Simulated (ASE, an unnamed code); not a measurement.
**A faulty run on SrC2 (I4/mmm) (108 atoms)**

Program: the unnamed code. The cell: 36 Sr and 72 C.

File input.yaml:

```yaml
crystal:
  lattice:
    - [12.3429, 0.0, 0.0]
    - [0.0, 12.3429, 0.0]
    - [0.0, 0.0, 13.532]
  atoms:
    - { symbol: Sr, position: [0.00237, 0.0007, 0.99428] }
    - { symbol: Sr, position: [0.16445, 0.17254, 0.2508] }
    - { symbol: C, position: [0.98953, 0.98765, 0.2043] }
    - { symbol: C, position: [0.00085, 0.99904, 0.30174] }
    - { symbol: C, position: [0.16367, 0.16807, 0.45323] }
    - { symbol: C, position: [0.16649, 0.16779, 0.03843] }
    - { symbol: Sr, position: [0.00084, 0.9955, 0.49797] }
    - { symbol: Sr, position: [0.16703, 0.16691, 0.74145] }
    - { symbol: C, position: [0.00065, 0.00057, 0.70827] }
    - { symbol: C, position: [0.00563, 0.00435, 0.79747] }
    - { symbol: C, position: [0.16422, 0.17064, 0.95998] }
    - { symbol: C, position: [0.16119, 0.17225, 0.53782] }
    - { symbol: Sr, position: [0.0019, 0.32979, 0.00981] }
    - { symbol: Sr, position: [0.17013, 0.50317, 0.24831] }
    - { symbol: C, position: [0.00223, 0.33504, 0.20594] }
    - { symbol: C, position: [0.00801, 0.33699, 0.29239] }
    - { symbol: C, position: [0.17196, 0.50008, 0.45447] }
    - { symbol: C, position: [0.16294, 0.49528, 0.04386] }
    [... 84 atom lines left out ...]
    - { symbol: Sr, position: [0.66715, 0.67156, 0.50869] }
    - { symbol: Sr, position: [0.82915, 0.83746, 0.75609] }
    - { symbol: C, position: [0.66396, 0.66811, 0.69496] }
    - { symbol: C, position: [0.67211, 0.6711, 0.78573] }
    - { symbol: C, position: [0.82779, 0.83314, 0.95476] }
    - { symbol: C, position: [0.82955, 0.83582, 0.5513] }
kpoints:
  mp_grid: { grid: [1, 1, 1] }
hamiltonian:
  xc: pbe
scf:
  occupations: { method: gaussian, width: 0.025 }
  eigensolver: { kind: { support_functions: { accuracy: low, radius: "4 eV" } } }
  max_iter: 60
output:
  forces: true
```

Launch:

```
$ dft run input.yaml --threads 8 --pin off --max-ram 15872MiB --backend cpu --events-out ev --progress --plain --runs-dir out
```

Output:

```text
Error: YAML parse error: error: line 121 column 70: expected [length], got [energy] (`eV`)
   --> <input>:121:66
    |
119 | …
120 | …upations: { method: gaussian, width: 0.025 }
121 | …ensolver: { kind: { support_functions: { accuracy: low, radius: "4 eV" } } }
    |                                                                  ^ expected [length], got [energy] (`eV`)
122 | …_iter: 60
123 | …t:
    |
```

Elapsed: 0.02 s, on 8 threads of Intel Xeon Platinum 8559C (Emerald Rapids), shared host; peak memory 0.03 GiB.

**Question.** What is wrong with this input, and how is it mended?

A radius in the wrong unit: support_functions.accuracy = "low" and support_functions.radius = "4 eV".

The fix is to give the radius as a length.

The program refused it before any cycle.

[Logs are printed without paths, hosts, clocks, repeated set-up lines and the standing remarks that a program may print on its own settings, such as how far it seeks lower states.]

[Hosts, paths, dates, database ids (printed as entryN), source tags and the programs' standing remarks are cut or masked in the printed files.]
